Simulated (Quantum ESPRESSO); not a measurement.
## Strain and the band edges of YN

Wanted: volume and shear deformation potentials of YN, with elastic constants from the same runs.

Program: Quantum ESPRESSO 7.5. Level of theory: DFT PBE, scalar-relativistic, plane waves, PseudoDojo norm-conserving pseudopotentials. Results are calculated unless marked as measured.

### 1. Starting point

The structure is cubic, space group Fm-3m (No. 225). Conventional cell: a = 4.877 Å, b = 4.877 Å, c = 4.877 Å, α = 90.00°, β = 90.00°, γ = 90.00°. Nearest to Y lie 6 N at 2.44 Å. Nearest to N lie 6 Y at 2.44 Å. Farther neighbours and most contacts between anions are not listed.

Coordinates:

```cif
data_structure
_symmetry_space_group_name_H-M 'P 1'
_symmetry_Int_Tables_number 1
_cell_length_a 3.4486
_cell_length_b 3.4486
_cell_length_c 3.4486
_cell_angle_alpha 60.000
_cell_angle_beta 60.000
_cell_angle_gamma 60.000
_cell_volume 29.00
loop_
_atom_site_label
_atom_site_type_symbol
_atom_site_fract_x
_atom_site_fract_y
_atom_site_fract_z
_atom_site_occupancy
Y1 Y 0.00000 0.00000 0.00000 1
N2 N 0.50000 0.50000 0.50000 1
```

### 2. Ground state

The self-consistent density of the unstrained cell, on which its band runs build.

scf.in reads:

```
 &control
    calculation='scf',
    prefix='x',
    outdir='./tmp',
    pseudo_dir='./pseudo',
    tprnfor=.true.,
    tstress=.true.,
 /
 &system
    ibrav=0,
    nat=2,
    ntyp=2,
    ecutwfc=84.0,
    occupations='smearing',
    smearing='gaussian',
    degauss=0.002,
 /
 &electrons
    conv_thr=1.0d-12,
    mixing_beta=0.7,
    electron_maxstep=100,
 /
ATOMIC_SPECIES
 Y      88.9058  Y.upf
 N      14.0070  N.upf
CELL_PARAMETERS angstrom
     0.000000000    2.438500000    2.438500000
     2.438500000    0.000000000    2.438500000
     2.438500000    2.438500000    0.000000000
ATOMIC_POSITIONS crystal
 Y      0.000000000   0.000000000   0.000000000
 N      0.500000000   0.500000000   0.500000000
K_POINTS automatic
 12 12 12 0 0 0
```

Started as:

```
$ OMP_NUM_THREADS=1 mpirun -n 4 pw.x -nk 4 -in scf.in > scf.out
```

The program printed:

```text
Program PWSCF v.7.5

     This program is part of the open-source Quantum ESPRESSO suite
     for quantum simulation of materials; please cite
         "P. Giannozzi et al., J. Phys.:Condens. Matter 21 395502 (2009);
         "P. Giannozzi et al., J. Phys.:Condens. Matter 29 465901 (2017);
         "P. Giannozzi et al., J. Chem. Phys. 152 154105 (2020);
     in publications or presentations arising from this work. More details at

[...]
Computing stress (Cartesian axis) and pressure

          total   stress  (Ry/bohr**3)                   (kbar)     P=       29.04
   0.00019741  -0.00000000  -0.00000000           29.04       -0.00       -0.00
  -0.00000000   0.00019741  -0.00000000           -0.00       29.04       -0.00
  -0.00000000  -0.00000000   0.00019741           -0.00       -0.00       29.04

     Writing all to output data dir ./tmp/x.save/ :
     XML data file, charge density, pseudopotentials, collected wavefunctions

   JOB DONE.
[key lines of the parts left out:]
!    total energy              =    -102.59713470 Ry
the Fermi energy is    12.3820 ev
convergence has been achieved in  18 iterations
```

Wall time 6.3 s (4 MPI ranks of AMD EPYC 9R45 (Zen 5), shared host); peak memory 0.08 GiB.

Numbers from this step:

- free energy: -1395.9051 eV
- energy per atom: -697.9526 eV
- volume per atom: 14.50 Å³
- pressure: 2.904 GPa
- gap on the ground-state mesh: 0.1813 eV

The run ends at a pressure of 2.90 GPa.

### 3. Curvature at the band edges

Central differences along 13 directions give the curvature at each extremum. Two step lengths are used, which the caption names.

bands.in reads:

```
 &control
  verbosity = 'high'
    calculation='bands',
    prefix='x',
    outdir='./tmp',
    pseudo_dir='./pseudo',
 /
 &system
  nbnd = 16
    ibrav=0,
    nat=2,
    ntyp=2,
    ecutwfc=84.0,
    occupations='smearing',
    smearing='gaussian',
    degauss=0.002,
 /
 &electrons
  diago_full_acc = .true.
  diago_thr_init = 1.0d-9
    conv_thr=1.0d-12,
    mixing_beta=0.7,
    electron_maxstep=100,
 /
ATOMIC_SPECIES
 Y      88.9058  Y.upf
 N      14.0070  N.upf
CELL_PARAMETERS angstrom
     0.000000000    2.438500000    2.438500000
     2.438500000    0.000000000    2.438500000
     2.438500000    2.438500000    0.000000000
ATOMIC_POSITIONS crystal
 Y      0.000000000   0.000000000   0.000000000
 N      0.500000000   0.500000000   0.500000000
K_POINTS crystal
 159
   0.000000000 -0.500000000 -0.500000000 1
   0.000000000 -0.484476027 -0.484476027 1
   0.015523973 -0.500000000 -0.484476027 1
   0.015523973 -0.484476027 -0.500000000 1
   0.010977107 -0.489022893 -0.478045787 1
  -0.010977107 -0.489022893 -0.500000000 1
   0.010977107 -0.478045787 -0.489022893 1
  -0.010977107 -0.500000000 -0.489022893 1
      [... 151 more points cut here ...]
```

Started as:

```
$ OMP_NUM_THREADS=1 mpirun -n 4 pw.x -nk 4 -in bands.in > bands.out
```

The program printed:

```text
[banner, memory and clock lines left out]
Program PWSCF v.7.5

     Atomic positions and unit cell read from directory:
     ./tmp/x.save/

     Message from routine setup:
     using ibrav=0 with symmetry is DISCOURAGED, use correct ibrav instead

     G-vector sticks info

     bravais-lattice index     =            0
     lattice parameter (alat)  =       6.5168  a.u.
     unit-cell volume          =     195.7018 (a.u.)^3
     number of atoms/cell      =            2
     number of atomic types    =            2
     number of electrons       =        16.00
[...]
k =-0.6852 0.0000-0.0000 (  2510 PWs)   bands (ev):

   -28.3312  -9.0068  -8.4725  -8.4725  -0.1940  10.7856  11.9035  11.9035
[...]
k =-0.7071 0.0220-0.0000 (  2516 PWs)   bands (ev):

[...]
k =-0.7071 0.0000 0.0220 (  2516 PWs)   bands (ev):

[...]
[... levels at further points cut ...]
          k =-0.6818-0.0254-0.0254 (  2524 PWs)   bands (ev):

   -28.3313  -9.0032  -8.4800  -8.4703  -0.1808  10.7783  11.7779  11.8752
    12.6081  19.2472  19.6096  20.1907  20.2348  22.6885  23.9353  28.8077

     XML data file, pseudopotentials, collected wavefunctions
```

The job ended after 6.2 s (4 MPI ranks; peak memory 0.08 GiB).

This step gave:

- gap: 0.1813 eV
- least direct gap at the extrema: 0.5677 eV

Principal masses from central differences at 0.008 and 0.03 1/Å; none where several bands meet, where no mass tensor could be fitted or where the gap at the point is too small for a parabola; 0.04 and 0.08 1/Å away from Γ, extrapolated to zero step, since the plane-wave count jumps with k. Band extrema:

| band | point | k1 | k2 | k3 | valleys in the zone | degeneracy | E - E_VBM (eV) | direct gap there (eV) | m1 (m_e) | m2 (m_e) | m3 (m_e) | DOS mass of one valley (m_e) | conductivity mass (m_e) | non-parabolicity (1/eV) |
| --- | --- | --- | --- | --- | --- | --- | --- | --- | --- | --- | --- | --- | --- | --- |
| conduction | X | 0 | -0.5 | -0.5 | 3 | 1 | 0.1813 | 0.5677 | 0.106 | 0.106 | 1.15 | 0.234 | 0.152 | 0.89 |
| valence | Γ | 0 | 0 | 0 | 1 | 3 | 0 | 3.158 | - | - | - | - | - | - |
| valence | X | 0 | -0.5 | -0.5 | 3 | 2 | -0.3864 | 0.5677 | - | - | - | - | - | - |

The refined gap is 0.181 eV, within a few meV of the value on the ground-state mesh. The valence top is threefold here, which spin–orbit coupling would split.

### 4. Ground state of the strained cell: uniform, +1 %

Uniform scaling of the cell gives the volume potentials and the stiffness against it.

The cell differs from the one that the last finished run ended in (a 3.449 → 3.483 Å, b 3.449 → 3.483 Å, c 3.449 → 3.483 Å).

scf.in, as its differences from that of step 2:

```diff
@@ -18,3 +18,3 @@
  &electrons
-    conv_thr=1.0d-12,
+    conv_thr=1.0d-10,
     mixing_beta=0.7,
@@ -26,5 +26,5 @@
 CELL_PARAMETERS angstrom
-     0.000000000    2.438500000    2.438500000
-     2.438500000    0.000000000    2.438500000
-     2.438500000    2.438500000    0.000000000
+     0.000000000    2.462885000    2.462885000
+     2.462885000    0.000000000    2.462885000
+     2.462885000    2.462885000    0.000000000
 ATOMIC_POSITIONS crystal
@@ -33,2 +33,2 @@
 K_POINTS automatic
- 12 12 12 0 0 0
+ 10 10 10 0 0 0
```

Started as:

```
$ OMP_NUM_THREADS=1 mpirun -n 4 pw.x -nk 4 -in scf.in > scf.out
```

The program printed:

```text
[banner, memory and clock lines left out]
Program PWSCF v.7.5

     Message from routine setup:
     using ibrav=0 with symmetry is DISCOURAGED, use correct ibrav instead

     G-vector sticks info

     bravais-lattice index     =            0
     lattice parameter (alat)  =       6.5820  a.u.
     unit-cell volume          =     201.6318 (a.u.)^3
     number of atoms/cell      =            2
     number of atomic types    =            2
[...]
Total force =     0.000000     Total SCF correction =     0.000000

     Computing stress (Cartesian axis) and pressure

          total   stress  (Ry/bohr**3)                   (kbar)     P=      -18.93
  -0.00012870  -0.00000000  -0.00000000          -18.93       -0.00       -0.00
  -0.00000000  -0.00012870   0.00000000           -0.00      -18.93        0.00
  -0.00000000   0.00000000  -0.00012870           -0.00        0.00      -18.93

     XML data file, charge density, pseudopotentials, collected wavefunctions
[key lines of the parts left out:]
!    total energy              =    -102.59728648 Ry
the Fermi energy is    11.9807 ev
convergence has been achieved in  16 iterations
```

It took 4.3 s on 4 MPI ranks; peak memory 0.3 GiB; 16 s of CPU time.

The run ends at a pressure of -1.89 GPa.

### 5. Strained cell: uniform, +1 %

The levels at the band extrema in this cell.

bands.in reads:

```
 &control
  verbosity = 'high'
    calculation='bands',
    prefix='x',
    outdir='./tmp',
    pseudo_dir='./pseudo',
 /
 &system
  nbnd = 16
    ibrav=0,
    nat=2,
    ntyp=2,
    ecutwfc=84.0,
    occupations='smearing',
    smearing='gaussian',
    degauss=0.002,
 /
 &electrons
  diago_full_acc = .true.
  diago_thr_init = 1.0d-9
    conv_thr=1.0d-10,
    mixing_beta=0.7,
    electron_maxstep=100,
 /
ATOMIC_SPECIES
 Y      88.9058  Y.upf
 N      14.0070  N.upf
CELL_PARAMETERS angstrom
     0.000000000    2.462885000    2.462885000
     2.462885000    0.000000000    2.462885000
     2.462885000    2.462885000    0.000000000
ATOMIC_POSITIONS crystal
 Y      0.000000000   0.000000000   0.000000000
 N      0.500000000   0.500000000   0.500000000
K_POINTS crystal
 4
   0.000000000  0.500000000  0.500000000 1
   0.500000000  0.000000000  0.500000000 1
   0.500000000  0.500000000  0.000000000 1
   0.000000000  0.000000000  0.000000000 1
```

Started as:

```
$ OMP_NUM_THREADS=1 mpirun -n 4 pw.x -nk 4 -in bands.in > bands.out
```

The program printed:

```text
[banner, memory and clock lines left out]
Program PWSCF v.7.5

     Atomic positions and unit cell read from directory:
     ./tmp/x.save/

     Message from routine setup:
     using ibrav=0 with symmetry is DISCOURAGED, use correct ibrav instead

     G-vector sticks info

     bravais-lattice index     =            0
     lattice parameter (alat)  =       6.5820  a.u.
     unit-cell volume          =     201.6318 (a.u.)^3
     number of atoms/cell      =            2
     number of atomic types    =            2
     number of electrons       =        16.00
[...]
-28.9010  -9.4958  -9.0138  -9.0138  -0.5262  10.3272  11.4648  11.4648
    12.1045  18.5949  18.8748  19.6013  19.6013  21.9584  23.0451  28.0458

          k = 0.0000 0.7071 0.0000 (  2586 PWs)   bands (ev):

   -28.9010  -9.4958  -9.0138  -9.0138  -0.5262  10.3272  11.4648  11.4648
[...]
k = 0.0000 0.0000 0.7071 (  2586 PWs)   bands (ev):

[...]
k = 0.0000 0.0000 0.0000 (  2685 PWs)   bands (ev):

   -29.0430  -8.7128  -8.7128  -8.7128  -0.9500  11.8740  11.8740  11.8740
    14.9842  14.9842  14.9842  15.8420  16.9163  16.9163  22.6980  34.8356

     XML data file, pseudopotentials, collected wavefunctions
```

Elapsed: 1.3 s, on 4 MPI ranks; peak memory 0.3 GiB.

From the highest filled level of the list; bands 1 to 8 are filled. Levels at the listed points:

| k1 | k2 | k3 | band 6 (eV) | band 7 (eV) | band 8 (eV) | band 9 (eV) | band 10 (eV) | band 11 (eV) |
| --- | --- | --- | --- | --- | --- | --- | --- | --- |
| 0 | 0.5 | 0.5 | -1.547 | -0.4093 | -0.4093 | 0.2305 | 6.721 | 7.001 |
| 0.5 | 0 | 0.5 | -1.547 | -0.4093 | -0.4093 | 0.2305 | 6.721 | 7.001 |
| 0.5 | 0.5 | 0 | -1.547 | -0.4093 | -0.4093 | 0.2305 | 6.721 | 7.001 |
| 0 | 0 | 0 | 0 | 0 | 0 | 3.11 | 3.11 | 3.11 |

### 6. Ground state of the strained cell: uniform, -1 %

The same strain reversed: the difference of the two runs gives the linear term.

The cell differs from the one that the last finished run ended in (a 3.483 → 3.414 Å, b 3.483 → 3.414 Å, c 3.483 → 3.414 Å).

scf.in, as its differences from that of step 4:

```diff
@@ -26,5 +26,5 @@
 CELL_PARAMETERS angstrom
-     0.000000000    2.462885000    2.462885000
-     2.462885000    0.000000000    2.462885000
-     2.462885000    2.462885000    0.000000000
+     0.000000000    2.414115000    2.414115000
+     2.414115000    0.000000000    2.414115000
+     2.414115000    2.414115000    0.000000000
 ATOMIC_POSITIONS crystal
```

Started as:

```
$ OMP_NUM_THREADS=1 mpirun -n 4 pw.x -nk 4 -in scf.in > scf.out
```

The program printed:

```text
[banner, memory and clock lines left out]
Program PWSCF v.7.5

     Message from routine setup:
     using ibrav=0 with symmetry is DISCOURAGED, use correct ibrav instead

     G-vector sticks info

     bravais-lattice index     =            0
     lattice parameter (alat)  =       6.4517  a.u.
     unit-cell volume          =     189.8893 (a.u.)^3
     number of atoms/cell      =            2
     number of atomic types    =            2
[...]
Total force =     0.000000     Total SCF correction =     0.000000

     Computing stress (Cartesian axis) and pressure

          total   stress  (Ry/bohr**3)                   (kbar)     P=       84.23
   0.00057257  -0.00000000  -0.00000000           84.23       -0.00       -0.00
  -0.00000000   0.00057257  -0.00000000           -0.00       84.23       -0.00
  -0.00000000  -0.00000000   0.00057257           -0.00       -0.00       84.23

     XML data file, charge density, pseudopotentials, collected wavefunctions
[key lines of the parts left out:]
!    total energy              =    -102.59488370 Ry
the Fermi energy is    12.7895 ev
convergence has been achieved in  14 iterations
```

The job ended after 3.8 s (4 MPI ranks; peak memory 0.3 GiB; 15 s of CPU time).

The run ends at a pressure of 8.42 GPa.

### 7. Strained cell: uniform, -1 %

bands.in, as its differences from that of step 5:

```diff
@@ -28,5 +28,5 @@
 CELL_PARAMETERS angstrom
-     0.000000000    2.462885000    2.462885000
-     2.462885000    0.000000000    2.462885000
-     2.462885000    2.462885000    0.000000000
+     0.000000000    2.414115000    2.414115000
+     2.414115000    0.000000000    2.414115000
+     2.414115000    2.414115000    0.000000000
 ATOMIC_POSITIONS crystal
```

Started as:

```
$ OMP_NUM_THREADS=1 mpirun -n 4 pw.x -nk 4 -in bands.in > bands.out
```

The program printed:

```text
[banner, memory and clock lines left out]
Program PWSCF v.7.5

     Atomic positions and unit cell read from directory:
     ./tmp/x.save/

     Message from routine setup:
     using ibrav=0 with symmetry is DISCOURAGED, use correct ibrav instead

     G-vector sticks info

     bravais-lattice index     =            0
     lattice parameter (alat)  =       6.4517  a.u.
     unit-cell volume          =     189.8893 (a.u.)^3
     number of atoms/cell      =            2
     number of atomic types    =            2
     number of electrons       =        16.00
[...]
-27.7445  -8.5120  -7.9193  -7.9193   0.1449  11.2974  12.3669  12.3669
    12.8517  19.8359  20.3494  20.9460  20.9460  23.3257  24.7408  29.7026

          k = 0.0000 0.7071 0.0000 (  2466 PWs)   bands (ev):

   -27.7445  -8.5120  -7.9193  -7.9193   0.1449  11.2974  12.3669  12.3669
[...]
k = 0.0000 0.0000 0.7071 (  2466 PWs)   bands (ev):

[...]
k = 0.0000 0.0000 0.0000 (  2445 PWs)   bands (ev):

   -27.9309  -7.5504  -7.5504  -7.5504  -0.2435  12.7272  12.7272  12.7272
    15.9292  15.9292  15.9292  17.2528  18.0134  18.0134  23.7496  36.8118

     XML data file, pseudopotentials, collected wavefunctions
```

Wall time 1.3 s (4 MPI ranks); peak memory 0.3 GiB; 4.5 s of CPU time.

From the highest filled level of the list; bands 1 to 8 are filled. Levels at the listed points:

| k1 | k2 | k3 | band 6 (eV) | band 7 (eV) | band 8 (eV) | band 9 (eV) | band 10 (eV) | band 11 (eV) |
| --- | --- | --- | --- | --- | --- | --- | --- | --- |
| 0 | 0.5 | 0.5 | -1.43 | -0.3603 | -0.3603 | 0.1245 | 7.109 | 7.622 |
| 0.5 | 0 | 0.5 | -1.43 | -0.3603 | -0.3603 | 0.1245 | 7.109 | 7.622 |
| 0.5 | 0.5 | 0 | -1.43 | -0.3603 | -0.3603 | 0.1245 | 7.109 | 7.622 |
| 0 | 0 | 0 | 0 | 0 | 0 | 3.202 | 3.202 | 3.202 |

### 8. Ground state of the strained cell: along z, +1 %

A stretch along z lowers the symmetry: it can split degenerate edges and shift valleys on the z axis against those on x and y.

The cell differs from the one that the last finished run ended in (a 3.414 → 3.466 Å, b 3.414 → 3.466 Å, c 3.414 → 3.449 Å, γ 60.0 → 59.7°).

scf.in, as its differences from that of step 6:

```diff
@@ -26,5 +26,5 @@
 CELL_PARAMETERS angstrom
-     0.000000000    2.414115000    2.414115000
-     2.414115000    0.000000000    2.414115000
-     2.414115000    2.414115000    0.000000000
+     0.000000000    2.438500000    2.462885000
+     2.438500000    0.000000000    2.462885000
+     2.438500000    2.438500000    0.000000000
 ATOMIC_POSITIONS crystal
```

Started as:

```
$ OMP_NUM_THREADS=1 mpirun -n 4 pw.x -nk 4 -in scf.in > scf.out
```

The program printed:

```text
[banner, memory and clock lines left out]
Program PWSCF v.7.5

     Message from routine setup:
     using ibrav=0 with symmetry is DISCOURAGED, use correct ibrav instead

     G-vector sticks info

     bravais-lattice index     =            0
     lattice parameter (alat)  =       6.5495  a.u.
     unit-cell volume          =     197.6588 (a.u.)^3
     number of atoms/cell      =            2
     number of atomic types    =            2
[...]
Total force =     0.000000     Total SCF correction =     0.000000

     Computing stress (Cartesian axis) and pressure

          total   stress  (Ry/bohr**3)                   (kbar)     P=       12.83
   0.00014090  -0.00000000   0.00000000           20.73       -0.00        0.00
  -0.00000000   0.00014090   0.00000000           -0.00       20.73        0.00
   0.00000000   0.00000000  -0.00002013            0.00        0.00       -2.96

     XML data file, charge density, pseudopotentials, collected wavefunctions
[key lines of the parts left out:]
!    total energy              =    -102.59727231 Ry
the Fermi energy is    12.2532 ev
convergence has been achieved in  14 iterations
```

The job ended after 6.8 s (4 MPI ranks; peak memory 0.3 GiB).

The run ends at a pressure of 1.28 GPa.

### 9. Strained cell: along z, +1 %

bands.in, as its differences from that of step 7:

```diff
@@ -28,5 +28,5 @@
 CELL_PARAMETERS angstrom
-     0.000000000    2.414115000    2.414115000
-     2.414115000    0.000000000    2.414115000
-     2.414115000    2.414115000    0.000000000
+     0.000000000    2.438500000    2.462885000
+     2.438500000    0.000000000    2.462885000
+     2.438500000    2.438500000    0.000000000
 ATOMIC_POSITIONS crystal
```

Started as:

```
$ OMP_NUM_THREADS=1 mpirun -n 4 pw.x -nk 4 -in bands.in > bands.out
```

The program printed:

```text
[banner, memory and clock lines left out]
Program PWSCF v.7.5

     Atomic positions and unit cell read from directory:
     ./tmp/x.save/

     Message from routine setup:
     using ibrav=0 with symmetry is DISCOURAGED, use correct ibrav instead

     G-vector sticks info

     bravais-lattice index     =            0
     lattice parameter (alat)  =       6.5495  a.u.
     unit-cell volume          =     197.6588 (a.u.)^3
     number of atoms/cell      =            2
     number of atomic types    =            2
     number of electrons       =        16.00
[...]
-28.5202  -9.1690  -8.6655  -8.6557  -0.3078  10.6698  11.7228  11.7699
    12.3403  18.9761  19.3855  19.9836  20.0992  22.3999  23.6188  28.5848

          k = 0.0000 0.7107 0.0000 (  2558 PWs)   bands (ev):

   -28.5202  -9.1690  -8.6655  -8.6557  -0.3078  10.6698  11.7228  11.7699
[...]
k = 0.0000 0.0000 0.7036 (  2538 PWs)   bands (ev):

[...]
k = 0.0000 0.0000 0.0000 (  2637 PWs)   bands (ev):

   -28.6773  -8.3385  -8.3289  -8.3289  -0.7215  12.1237  12.1662  12.1662
    15.2362  15.3230  15.3230  16.2782  17.2363  17.3383  23.0431  35.4041

     XML data file, pseudopotentials, collected wavefunctions
```

Elapsed: 1.3 s, on 4 MPI ranks; peak memory 0.3 GiB; 4.5 s of CPU time.

From the highest filled level of the list; bands 1 to 8 are filled. Levels at the listed points:

| k1 | k2 | k3 | band 6 (eV) | band 7 (eV) | band 8 (eV) | band 9 (eV) | band 10 (eV) | band 11 (eV) |
| --- | --- | --- | --- | --- | --- | --- | --- | --- |
| 0 | 0.5 | 0.5 | -1.496 | -0.4434 | -0.3963 | 0.1741 | 6.81 | 7.219 |
| 0.5 | 0 | 0.5 | -1.496 | -0.4434 | -0.3963 | 0.1741 | 6.81 | 7.219 |
| 0.5 | 0.5 | 0 | -1.584 | -0.3856 | -0.3856 | 0.202 | 6.837 | 7.176 |
| 0 | 0 | 0 | -0.0425 | 0 | 0 | 3.07 | 3.157 | 3.157 |

[end of part 1 of 2]

[Launcher and loader lines and one remark on files are left out of these logs.]

[Logs are printed without paths, hosts, clocks, repeated set-up lines and the standing remarks that a program may print on its own settings, such as how far it seeks lower states.]

[Hosts, paths, dates, database ids (printed as entryN), source tags and the programs' standing remarks are cut or masked in the printed files.]
